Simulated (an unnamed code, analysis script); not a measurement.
# Easy axis and orbital moments of EuI, part 2 of 2

Wanted: the easy axis, the anisotropy energy and the orbital moments of EuI, with the cost of each level.

unnamed code; PBEsol with U = 4.2 eV on Eu f (ortho-atomic projectors), PAW set soft_1 (files made for PBE).

So far. Step 8 (Moments along [001], mesh 11×11×4): It ends ferromagnetic, with 7.03 μB on the largest site. The orbital moment of Eu no. 1 has a size of 0.0057 μB.

**10. Force theorem on 11×11×4**

The force theorem adds spin–orbit coupling to the states of one collinear run, with charge and longitudinal magnetisation frozen, and gives all directions at once.

input.yaml

```yaml
crystal:
  lattice:
    - [3.974835, 0.0, 0.0]
    - [-1.987418, 3.442308, 0.0]
    - [0.0, 0.0, 10.361731]
  atoms:
    - { symbol: Eu, position: [0.66666667, 0.33333333, 0.85941043], spin: 7.08 }
    - { symbol: Eu, position: [0.33333333, 0.66666667, 0.14058957], spin: 7.08 }
    - { symbol: I, position: [0.66666667, 0.33333333, 0.33186512] }
    - { symbol: I, position: [0.33333333, 0.66666667, 0.66813488] }
magnetization:
  spin_polarized: true
kpoints:
  mp_grid: { grid: [11, 11, 4] }
hamiltonian:
  xc: pbesol
  hubbard:
    projectors: ortho-atomic
    sites: [{ species: Eu, l: f, u_eff: 4.2 }]
  pseudopotentials: { kind: paw, paw: { folder: soft_1 }, xc_functional: pbe }
scf:
  occupations: { method: fermi_dirac, width: 0.02 }
  max_iter: 120
  convergence: { dr2_threshold: 1.0e-08 }
basis:
  ecutwfc: 420.0
output:
  eigenstates:
    nscf_kmesh: { grid: [11, 11, 4] }
    top_band: c65
    magnetocrystalline_anisotropy:
      directions:
        - [0.0, 0.0, 1.0]
        - [1.0, 0.0, 0.0]
        - [0.0, 1.0, 0.0]
        - [0.707107, 0.0, 0.707107]
checkpoint:
  read: start
```

On the command line:

```sh
$ dft run input.yaml --threads 4 --pin off --max-ram 8192MiB --backend cpu --events-out ev --progress --plain --runs-dir out
```

Wall time 80 s (4 threads of Arm Neoverse V1, shared host); peak memory 1.3 GiB; 5.1 min of CPU time.

magnetocrystalline_anisotropy.tsv:

```text
# direction_x	direction_y	direction_z	energy_mev	energy_tetrahedra_mev	beyond_first_order_mev	atom_0_mev	atom_1_mev	atom_2_mev	atom_3_mev	orbital_0_along_direction_mub	orbital_1_along_direction_mub	orbital_2_along_direction_mub	orbital_3_along_direction_mub
# format = dft-magnetocrystalline-anisotropy/3
# nscf_kmesh_grid = 11 11 4
# nscf_kmesh_shift = 0 0 0
# n_bands = 99
# occupation_method = fermi_dirac
# smearing_width_ev = 0.02
# xc_rung = gga
# a1_ang = 3.97483 2.88675e-07 0
# a2_ang = -1.98742 3.44231 0
# a3_ang = 0 0 10.3617
# atom = 0 Eu 0.666667 0.333333 0.85941
# atom = 1 Eu 0.333333 0.666667 0.14059
# atom = 2 I 0.666667 0.333333 0.331865
# atom = 3 I 0.333333 0.666667 0.668135
# kernel_functional = own
# kernel_scale = 1.03593
# goldstone_residual = 0.0218472
# bands_end_over_fermi_ev = 23.4968
# easy_direction_run = 0
# easy_direction_tetrahedra = 0
0	0	1	0	0	0.18651	0	0	0	0	-0.0299961	-0.0299961	-0.00190315	-0.00190315
1	0	0	0.396142	0.325863	0.185768	-0.00509896	-0.00509896	0.139149	0.139149	-0.0311296	-0.0311296	-0.00217343	-0.00217343
0	1	0	0.396515	0.327144	0.185756	-0.0048169	-0.0048169	0.139531	0.139531	-0.0311298	-0.0311298	-0.0021731	-0.0021731
0.707107	0	0.707107	0.215929	0.178572	0.185447	0.0100083	0.0100083	0.0720958	0.0720958	-0.0304642	-0.0304642	-0.00203248	-0.00203248
```

The spin–orbit runs not shown (2) differ from those above in the direction alone.

**11. Side runs that gave no result**

| changed | outcome |
| --- | --- |
| none (memory cap of the command) | refused or stopped by the program |

**12. Levels side by side**

Directions (Cartesian, up to a sign that does not matter): [001] = (0, 0, 1); [100] = (1, 0, 0); [120] = (0, 1, 0); 45 degrees from [001] = (0.707, 0, 0.707).

Energies by direction:

```
         method           basis     mesh  smearing (eV)  E [001] (meV/cell)  E [100] (meV/cell)  E [120] (meV/cell)  E 45 degrees from [001] (meV/cell)  cost of the runs that converged (core minutes)
self-consistent  PAW set soft_1    8x8x3           0.02                   0              0.4827              0.4838                                   -                                           58.65
self-consistent  PAW set soft_1  11x11x4           0.02                   0              0.2752              0.2749                                   -                                           141.3
  force theorem  PAW set soft_1  11x11x4           0.02                   0              0.3961              0.3965                              0.2159                                            5.14
```

Atoms are numbered from 1 in the order of the input (the log counts from 0); those that repeat these sizes, with either sign, are left out. Spin and orbital moments of the d and f shells:

```
         method           basis     mesh  direction      atom  shell spin along it (μB)  orbital moment along it (μB)
self-consistent  PAW set soft_1    8x8x3      [001]  Eu no. 1                     6.875                       -0.0059
self-consistent  PAW set soft_1    8x8x3      [100]  Eu no. 1                     6.874                       -0.0094
self-consistent  PAW set soft_1    8x8x3      [120]  Eu no. 1                     6.874                       -0.0094
self-consistent  PAW set soft_1  11x11x4      [001]  Eu no. 1                     6.874                       -0.0057
self-consistent  PAW set soft_1  11x11x4      [100]  Eu no. 1                     6.874                       -0.0096
self-consistent  PAW set soft_1  11x11x4      [120]  Eu no. 1                     6.874                       -0.0096
```

Not every level has a result for «45 degrees from [001]», so the reading below keeps to the other three directions.

**13. Summary of results**

| Item | Value |
| --- | --- |
| easy direction among those tried, spin–orbit part | [001] |
| hardest less easiest direction, mesh 11x11x4 | 0.275 meV a cell of 4 atoms |
| orbital moment of Eu no. 1 along its axis, moments [001] | -0.0057 μB |

The easy direction among those tried is [001], by 0.275 meV a cell against the hardest one tried, on the mesh 11x11x4. All levels agree on the spin–orbit part's easy direction. E([100]) − E([001]) runs from 0.275 to 0.483 meV over the levels, while their cost spans 5.1 to 141 core minutes. On the mesh 11x11x4 the force theorem gives 0.396 meV for E([100]) − E([001]) where self-consistent runs give 0.275, at 0.036 times their cost. The size of the anisotropy is not settled between the levels. These are free energies at a smearing of 0.02 eV; extrapolated to zero smearing, E([100]) − E([001]) on the finest mesh is 0.171 meV in place of 0.275. On Eu no. 1 the orbital moment's part along the typed axis, for moments [001], is opposed to the spin, 0.083 % of it. Under a U each direction can settle in its own orbital filling, and a small difference of fillings would enter these energies unseen. Magnetic dipole terms are not in these energies. Point dipoles of the size of the site spins, for a spherical sample, add -0.28 meV for «[100]» and -0.28 meV for «[120]» against «[001]», which about cancels the spin–orbit part, so the direction is not decided. All of this holds for the ferromagnetic order, the only one run; whether the real compound orders so, or at all, is not tested, and the easy axis hangs on it. Energies are free energies at a smearing of 0.02 eV, and with partly filled levels differences shift, at times strongly, as the smearing goes to zero.

[Logs and program files are shortened in this print: banners, set-up blocks, solver, clock and traceback lines can be left out without a mark of their own.]

[Logs are printed without paths, hosts, clocks, repeated set-up lines and the standing remarks that a program may print on its own settings, such as how far it seeks lower states.]

[Hosts, paths, dates, database ids (printed as entryN), source tags and the programs' standing remarks are cut or masked in the printed files.]
